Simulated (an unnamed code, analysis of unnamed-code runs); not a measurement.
# SrCl2 (Fm-3m): the host for defect calculations

Aim: the runs on the perfect crystal SrCl2 (Fm-3m) that a defect calculation needs first.

Program: the unnamed code. Level of theory: plane-wave PAW DFT, LDA; single point of the host's primitive cell on a dense mesh, in the first sound run; inputs show where later runs differ. Results are calculated unless marked as measured.

**1. Set-up**

The structure is cubic, space group Fm-3m (No. 225). The conventional cell has a = 6.802 Å, b = 6.802 Å, c = 6.802 Å, α = 90.00°, β = 90.00°, γ = 90.00°. Nearest to Sr lie 8 Cl at 2.95 Å. Cl has 4 Sr at 2.95 Å nearest. Farther neighbours and most contacts between anions are not listed.

**2. Primitive cell on a dense mesh**

A dense mesh gives the host's converged energy, against which the supercell's sampling is tested.

dense/input.yaml reads:

```yaml
crystal:
  lattice:
    - [0.0, 3.4009588788, 3.4009588788]
    - [3.4009588788, 0.0, 3.4009588788]
    - [3.4009588788, 3.4009588788, 0.0]
  atoms:
    - { symbol: Sr, position: [0.0, 0.0, 0.0] }
    - { symbol: Cl, position: [0.75, 0.75, 0.75] }
    - { symbol: Cl, position: [0.25, 0.25, 0.25] }
basis:
  ecutwfc: 340
  xc_grid: 2
hamiltonian:
  xc: lda
kpoints:
  mp_grid: { grid: [7, 7, 7] }
scf:
  occupations: { method: fermi_dirac, width: 0.01 }
  max_iter: 80
```

Command:

```bash
$ dft run input.yaml --threads 4 --pin off --max-ram 7536MiB --backend cpu --events-out ev --progress --plain --runs-dir out
```

Numbers of over 12 decimals in the logs are rounded to 6 here.

The program printed:

```text
Warning: basis.ecutwfc = 340 eV is below the records' recommended 420 eV, and the density's cutoff is lower with it unless basis.ecutrho_ratio is high enough to keep the records' density cutoff: compare with a run at a higher cutoff
Engine: dft, x86_64-unknown-linux-gnu
Pseudopotentials: kind: paw
Pseudopotential: Sr, paw, valence charge 10, recommended cutoff 420 eV (normal), Sr.paw
Pseudopotential: Cl, paw, valence charge 7, recommended cutoff 420 eV (normal), Cl.paw
Functional definition: SPW92
  exchange = slater_x
  correlation = pw_c
Crystal: 3 atoms, lattice volume = 78.675 Å³
Basis set: ecut = 340 eV, 1139 PW (Γ), exchange–correlation on 60×60×60 points (8 copies of the dense FFT grid, shifted against one another)
Bands: 16, of which v1, the nominal top of the filled ones, is band 12 counted from 1 (11 counted from 0)
Symmetry: 48 space group operations
Space group: Fm-3m (ITA 225), of the structure as read, at distance tolerance 4.3e-5 Å
k-points: 20 of 343
Non-local potential: Sr, projectors of the file, l = 0: 3, l = 1: 2, l = 2: 2
Non-local potential: Cl, projectors of the file, l = 0: 2, l = 1: 2, l = 2: 2
PAW form: soft (Blöchl's): semilocal exchange-correlation on the pseudo side does not see the compensation charge
PAW frozen core: Sr, regenerated for the run's functional, and the local potential with it (the file was generated under x = pbe(κ = 0.804, μ = 0.219515), c = pbe(β = 0.066725))
PAW frozen core: Cl, regenerated for the run's functional, and the local potential with it (the file was generated under x = pbe(κ = 0.804, μ = 0.219515), c = pbe(β = 0.066725))
PAW one-centre angular grid: Sr, 110 points (default); XC on 64 Gauss nodes
PAW one-centre angular grid: Cl, 110 points (default); XC on 64 Gauss nodes
Initial density: superposition of atomic densities (neutral atoms: chi_scale 0, normalization atom), corrected by the library's trained network
Initial wavefunctions: pseudopotential atomic-orbital guess
Functional: x = slater, c = lda
SCF iter   1: F=—  HF=-5540.097570 eV  |F-HF|=—  |Δ(HF+E_count)|=         —  Δρ=6.32e-3  dr2=3.15e-2  ethr=1.77e-3  ⟨swp⟩=9.2  Hψ=2231  notcnv=0
preconditioner: auto → none  [insulator: Δε(μ)=5.092 eV  Ē_g=13.933 eV  σ=0.010 eV  W_gap=1.00  n_scr=14 (ndim 8)  ℏωp=19.6 eV  f_vac=0.081  D(μ)=0.00/eV (n_scr^D=0)  ε∞_Penn≈3.0]
SCF iter   2: F=—  HF=-5540.090337 eV  |F-HF|=—  |Δ(HF+E_count)|=   7.23e-3  Δρ=2.81e-3  dr2=2.71e-3  ethr=1.31e-4  ⟨swp⟩=2.8  Hψ=729  notcnv=0
SCF iter   3: F=—  HF=-5540.089821 eV  |F-HF|=—  |Δ(HF+E_count)|=   5.15e-4  Δρ=1.08e-3  dr2=4.92e-4  ethr=1.13e-5  ⟨swp⟩=2.5  Hψ=530  notcnv=0
SCF iter   4: F=—  HF=-5540.089713 eV  |F-HF|=—  |Δ(HF+E_count)|=   1.08e-4  Δρ=4.66e-5  dr2=1.07e-6  ethr=2.05e-6  ⟨swp⟩=2.2  Hψ=470  notcnv=0
SCF iter   5: F=—  HF=-5540.089714 eV  |F-HF|=—  |Δ(HF+E_count)|=   9.92e-7  Δρ=9.33e-6  dr2=4.96e-8  ethr=4.44e-9  ⟨swp⟩=2.0  Hψ=560  notcnv=0
SCF iter   6: F=-5540.089714 eV  HF=-5540.089714 eV  |F-HF|=2.45e-9  |Δ(HF+E_count)|=   8.61e-9  Δρ=2.22e-6  dr2=3.32e-9  ethr=2.07e-10  ⟨swp⟩=1.0  Hψ=851  notcnv=0
SCF 1 converged in 6 iterations: F = -5540.089714 eV  dr2 = 3.32e-9
  greatest PAW one-centre occupation: 0.986 electrons in one spin orbital (limit 2), on the Sr atom at site 0 (counted from 0), in its partial waves of l = 0
SCF converged after 6 iterations
Free energy (F): -5540.089714 eV
Harris-Foulkes:  -5540.089714 eV  (|F-HF|=2.45e-9)
Internal energy: -5540.089714 eV  (E = F + TS)
E sigma→0 (E₀):  -5540.089714 eV
Fermi energy:    6.183274 eV
--- Per-component energies (eV) ---
  E_band       = -135.240623
  E_kinetic    = 569.876985
  E_local      = -1140.828727  (includes V_loc(G=0)·N_el)
  E_nonlocal   = 266.566963
  E_hartree    = 307.896448
  E_xc         = -384.932494
  E_vxc        = -406.714124  (∫ρ·V_xc dr)
  E_paw        = -3847.717767  (= ΣΔE_a)
  E_vpaw       = -39.935543  (= ΣTr[D̂ρ^β])
  E_aug_tail   = 0.000638  (compensation charges beyond the density's cutoff)
  E_ewald      = -1311.626879
  E_core_change = 0.675119  (= ΣΔE_core)
  E_smearing   = -0.000000  (= −TS)
  E_closure    = 0.000000  (closes the sum)
  Σ components = -5540.089714   (vs F -5540.089714, Δ=0.00e0)
```

Run time: 0.29 s. Hardware: 4 threads of Intel Xeon Platinum 8488C (Sapphire Rapids), shared host; peak memory 0.34 GiB; 0.66 s of CPU time.

In the SCF lines HF is the Harris–Foulkes energy and dr2 the Hartree energy of the density residual, in eV; the loop may stop once dr2 is under the threshold and the program's other checks hold. Hψ counts applications of the Hamiltonian.

**3. Self-consistent run**

This step: plane-wave PAW DFT, LDA; single point of the defect-free supercell, a test of its k-points (unnamed code).

System of this step: SrCl2 (Fm-3m). The cell holds 48 atoms: 16 Sr and 32 Cl. Its edges and angles: a = 11.781 Å, b = 11.781 Å, c = 11.781 Å, α = 109.5°, β = 109.5°, γ = 109.5°.

pristine.sampling/input.yaml reads:

```yaml
crystal:
  lattice:
    - [-6.8019177575, 6.8019177575, 6.8019177575]
    - [6.8019177575, -6.8019177575, 6.8019177575]
    - [6.8019177575, 6.8019177575, -6.8019177575]
  atoms:
    - { symbol: Sr, position: [0.0, 0.0, 0.0] }
    - { symbol: Sr, position: [0.0, 0.25, 0.75] }
    - { symbol: Sr, position: [0.0, 0.5, 0.5] }
    - { symbol: Sr, position: [0.0, 0.75, 0.25] }
    - { symbol: Sr, position: [0.25, 0.0, 0.75] }
    - { symbol: Sr, position: [0.25, 0.25, 0.5] }
    - { symbol: Sr, position: [0.25, 0.5, 0.25] }
    - { symbol: Sr, position: [0.25, 0.75, 0.0] }
    - { symbol: Sr, position: [0.5, 0.0, 0.5] }
    - { symbol: Sr, position: [0.5, 0.25, 0.25] }
    - { symbol: Sr, position: [0.5, 0.5, 0.0] }
    - { symbol: Sr, position: [0.5, 0.75, 0.75] }
    - { symbol: Sr, position: [0.75, 0.0, 0.25] }
    - { symbol: Sr, position: [0.75, 0.25, 0.0] }
    - { symbol: Sr, position: [0.75, 0.5, 0.75] }
    - { symbol: Sr, position: [0.75, 0.75, 0.5] }
    - { symbol: Cl, position: [0.0, 0.0, 0.25] }
    - { symbol: Cl, position: [0.0, 0.25, 0.0] }
    - { symbol: Cl, position: [0.0, 0.5, 0.75] }
    - { symbol: Cl, position: [0.0, 0.75, 0.5] }
    - { symbol: Cl, position: [0.25, 0.0, 0.0] }
    - { symbol: Cl, position: [0.25, 0.25, 0.75] }
    - { symbol: Cl, position: [0.25, 0.5, 0.5] }
    - { symbol: Cl, position: [0.25, 0.75, 0.25] }
    - { symbol: Cl, position: [0.5, 0.0, 0.75] }
    - { symbol: Cl, position: [0.5, 0.25, 0.5] }
    - { symbol: Cl, position: [0.5, 0.5, 0.25] }
    - { symbol: Cl, position: [0.5, 0.75, 0.0] }
    - { symbol: Cl, position: [0.75, 0.0, 0.5] }
    - { symbol: Cl, position: [0.75, 0.25, 0.25] }
    - { symbol: Cl, position: [0.75, 0.5, 0.0] }
    - { symbol: Cl, position: [0.75, 0.75, 0.75] }
    - { symbol: Cl, position: [0.0, 0.0, 0.75] }
    - { symbol: Cl, position: [0.0, 0.25, 0.5] }
    - { symbol: Cl, position: [0.0, 0.5, 0.25] }
    - { symbol: Cl, position: [0.0, 0.75, 0.0] }
    - { symbol: Cl, position: [0.25, 0.0, 0.5] }
    - { symbol: Cl, position: [0.25, 0.25, 0.25] }
    - { symbol: Cl, position: [0.25, 0.5, 0.0] }
    - { symbol: Cl, position: [0.25, 0.75, 0.75] }
    - { symbol: Cl, position: [0.5, 0.0, 0.25] }
    - { symbol: Cl, position: [0.5, 0.25, 0.0] }
    - { symbol: Cl, position: [0.5, 0.5, 0.75] }
    - { symbol: Cl, position: [0.5, 0.75, 0.5] }
    - { symbol: Cl, position: [0.75, 0.0, 0.0] }
    - { symbol: Cl, position: [0.75, 0.25, 0.75] }
    - { symbol: Cl, position: [0.75, 0.5, 0.5] }
    - { symbol: Cl, position: [0.75, 0.75, 0.25] }
basis:
  ecutwfc: 340
  xc_grid: 2
hamiltonian:
  xc: lda
kpoints:
  mp_grid: { grid: [1, 1, 1] }
scf:
  occupations: { method: fermi_dirac, width: 0.01 }
  max_iter: 80
```

The program printed:

```text
[...]
Crystal: 48 atoms, lattice volume = 1258.792 Å³
Basis set: ecut = 340 eV, 17957 PW (Γ), exchange–correlation on 144×144×144 points (8 copies of the dense FFT grid, shifted against one another)
Bands: 240, of which v1, the nominal top of the filled ones, is band 192 counted from 1 (191 counted from 0)
Symmetry: 768 space group operations
[...]
k-points: 1
[...]
SCF iter   1: F=—  HF=-88641.242977 eV  |F-HF|=—  |Δ(HF+E_count)|=         —  Δρ=6.11e-3  dr2=4.51e-1  ethr=1.77e-3  ⟨swp⟩=14.0  Hψ=1548  notcnv=0  defer=3
[...]
SCF iter   3: F=—  HF=-88641.115571 eV  |F-HF|=—  |Δ(HF+E_count)|=   2.22e-2  Δρ=5.39e-4  dr2=3.31e-3  ethr=2.35e-5  ⟨swp⟩=3.0  Hψ=299  notcnv=0  defer=26
automatic band count: iteration 3 solves 222 bands in place of 240: the levels show a gap, and the empty bands left out lie too high to hold charge; the band table lists the bands solved (type scf.n_extra_bands for more)
SCF iter   4: F=—  HF=-88641.115529 eV  |F-HF|=—  |Δ(HF+E_count)|=   4.24e-5  Δρ=8.74e-5  dr2=1.37e-4  ethr=8.62e-7  ⟨swp⟩=2.0  Hψ=369  notcnv=0  defer=26
[...]
SCF iter   6: F=-88641.115225 eV  HF=-88641.115226 eV  |F-HF|=4.73e-7  |Δ(HF+E_count)|=   4.41e-6  Δρ=9.83e-6  dr2=9.21e-7  ethr=2.60e-10  ⟨swp⟩=3.0  Hψ=610  notcnv=0
SCF 1 converged in 6 iterations: F = -88641.115225 eV  dr2 = 9.21e-7
[...]
SCF converged after 6 iterations
Free energy (F): -88641.115225 eV
[...]
Internal energy: -88641.115225 eV  (E = F + TS)
E sigma→0 (E₀):  -88641.115225 eV
Fermi energy:    6.171694 eV
[...]
```

Wall time 2 s (4 threads); peak memory 0.91 GiB.

This step gave:

```yaml
energy_over_dense_mesh: 0.006671 eV/atom
```

**4. Defect free supercell relaxed from its symmetric sites**

This cell, the one that will hold the defects, is built from the relaxed host. Symmetry fixes every atom, so this run gives the energy of the symmetric cell at the supercell's k-points, the reference for the test of stability.

This step: plane-wave PAW DFT, LDA; relaxation of the defect-free supercell from its symmetric sites (unnamed code).

pristine.symmetric/input.yaml, as its differences from pristine.sampling/input.yaml of step 3:

```diff
@@ -64 +64,12 @@
   max_iter: 80
+output:
+  forces: true
+relax:
+  f_tol: 0.01
+  max_steps: 60
+  escape_saddle: false
+checkpoint:
+  write: "../pristine.symmetric.run"
+  compress: false
+  write_wavefunctions: false
+  write_every: 100000
```

The program printed:

```text
[...]
Crystal: 48 atoms, lattice volume = 1258.792 Å³
Basis set: ecut = 340 eV, 17957 PW (Γ), exchange–correlation on 144×144×144 points (8 copies of the dense FFT grid, shifted against one another)
Bands: 240, of which v1, the nominal top of the filled ones, is band 192 counted from 1 (191 counted from 0)
Symmetry: 768 space group operations
[...]
k-points: 1
[...]
SCF iter   1: F=—  HF=-88641.242977 eV  |F-HF|=—  |Δ(HF+E_count)|=         —  Δρ=6.11e-3  dr2=4.51e-1  ethr=1.77e-3  ⟨swp⟩=14.0  Hψ=1548  notcnv=0  defer=3
[...]
SCF iter   7: F=-88641.115225 eV  HF=-88641.115225 eV  |F-HF|=1.75e-8  |Δ(HF+E_count)|=   1.52e-7  Δρ=1.45e-6  dr2=2.58e-8  ethr=2.60e-11  ⟨swp⟩=4.0  Hψ=820  notcnv=0
SCF 1 converged in 7 iterations: F = -88641.115225 eV  dr2 = 2.58e-8
[...]
relax step   1: F+E_penalty+E_count = -88641.11522536 eV  Δ(F+E_penalty+E_count) = +0.000e0 eV  max|allowed force component| = 2.542e-24 eV/Å  Δτ_max = 0.0000 Å  (7 SCF iters, accepted)
SCF converged after 7 iterations
Free energy (F): -88641.115225 eV
[...]
Internal energy: -88641.115225 eV  (E = F + TS)
E sigma→0 (E₀):  -88641.115225 eV
Fermi energy:    6.171673 eV
[...]
--- Relaxed structure (1 steps of the walk, 1 accepted, 0 SCFs on fresh bases) ---
  F+E_penalty+E_count = -88641.11522536 eV   max|allowed force component| = 2.542e-24 eV/Å
  atoms:
    - { symbol: Sr, position: [0.0, 0.0, 0.0] }
    - { symbol: Sr, position: [0.0, 0.25, 0.75] }
    - { symbol: Sr, position: [0.0, 0.5, 0.5] }
    - { symbol: Sr, position: [0.0, 0.75, 0.25] }
    - { symbol: Sr, position: [0.25, 0.0, 0.75] }
    - { symbol: Sr, position: [0.25, 0.25, 0.5] }
    - { symbol: Sr, position: [0.25, 0.5, 0.25] }
    - { symbol: Sr, position: [0.25, 0.75, 0.0] }
    - { symbol: Sr, position: [0.5, 0.0, 0.5] }
    - { symbol: Sr, position: [0.5, 0.25, 0.25] }
    - { symbol: Sr, position: [0.5, 0.5, 0.0] }
    - { symbol: Sr, position: [0.5, 0.75, 0.75] }
    - { symbol: Sr, position: [0.75, 0.0, 0.25] }
    - { symbol: Sr, position: [0.75, 0.25, 0.0] }
    - { symbol: Sr, position: [0.75, 0.5, 0.75] }
    - { symbol: Sr, position: [0.75, 0.75, 0.5] }
    - { symbol: Cl, position: [0.0, 0.0, 0.25] }
    - { symbol: Cl, position: [0.0, 0.25, 0.0] }
    - { symbol: Cl, position: [0.0, 0.5, 0.75] }
    - { symbol: Cl, position: [0.0, 0.75, 0.5] }
    - { symbol: Cl, position: [0.25, 0.0, 0.0] }
    - { symbol: Cl, position: [0.25, 0.25, 0.75] }
    - { symbol: Cl, position: [0.25, 0.5, 0.5] }
    - { symbol: Cl, position: [0.25, 0.75, 0.25] }
    - { symbol: Cl, position: [0.5, 0.0, 0.75] }
    - { symbol: Cl, position: [0.5, 0.25, 0.5] }
    - { symbol: Cl, position: [0.5, 0.5, 0.25] }
    - { symbol: Cl, position: [0.5, 0.75, 0.0] }
    - { symbol: Cl, position: [0.75, 0.0, 0.5] }
    - { symbol: Cl, position: [0.75, 0.25, 0.25] }
    - { symbol: Cl, position: [0.75, 0.5, 0.0] }
    - { symbol: Cl, position: [0.75, 0.75, 0.75] }
    - { symbol: Cl, position: [0.0, 0.0, 0.75] }
    - { symbol: Cl, position: [0.0, 0.25, 0.5] }
    - { symbol: Cl, position: [0.0, 0.5, 0.25] }
    - { symbol: Cl, position: [0.0, 0.75, 0.0] }
    - { symbol: Cl, position: [0.25, 0.0, 0.5] }
    - { symbol: Cl, position: [0.25, 0.25, 0.25] }
    - { symbol: Cl, position: [0.25, 0.5, 0.0] }
    - { symbol: Cl, position: [0.25, 0.75, 0.75] }
    - { symbol: Cl, position: [0.5, 0.0, 0.25] }
    - { symbol: Cl, position: [0.5, 0.25, 0.0] }
    - { symbol: Cl, position: [0.5, 0.5, 0.75] }
    - { symbol: Cl, position: [0.5, 0.75, 0.5] }
    - { symbol: Cl, position: [0.75, 0.0, 0.0] }
    - { symbol: Cl, position: [0.75, 0.25, 0.75] }
    - { symbol: Cl, position: [0.75, 0.5, 0.5] }
    - { symbol: Cl, position: [0.75, 0.75, 0.25] }
```

It took 2.4 s on 4 threads; peak memory 0.94 GiB; 7.9 s of CPU time.

The forces vanish from the start, and no atom moves.

(Continued in part 2 of 2.)

[Logs are printed without paths, hosts, clocks, repeated set-up lines and the standing remarks that a program may print on its own settings, such as how far it seeks lower states.]

[Hosts, paths, dates, database ids (printed as entryN), source tags and the programs' standing remarks are cut or masked in the printed files.]

[Runs of the host that timed out are not shown.]

[For some hosts the program warned that the k-mesh of the response run may be too coarse for force constants and the static dielectric constant; such warnings are not always shown.]
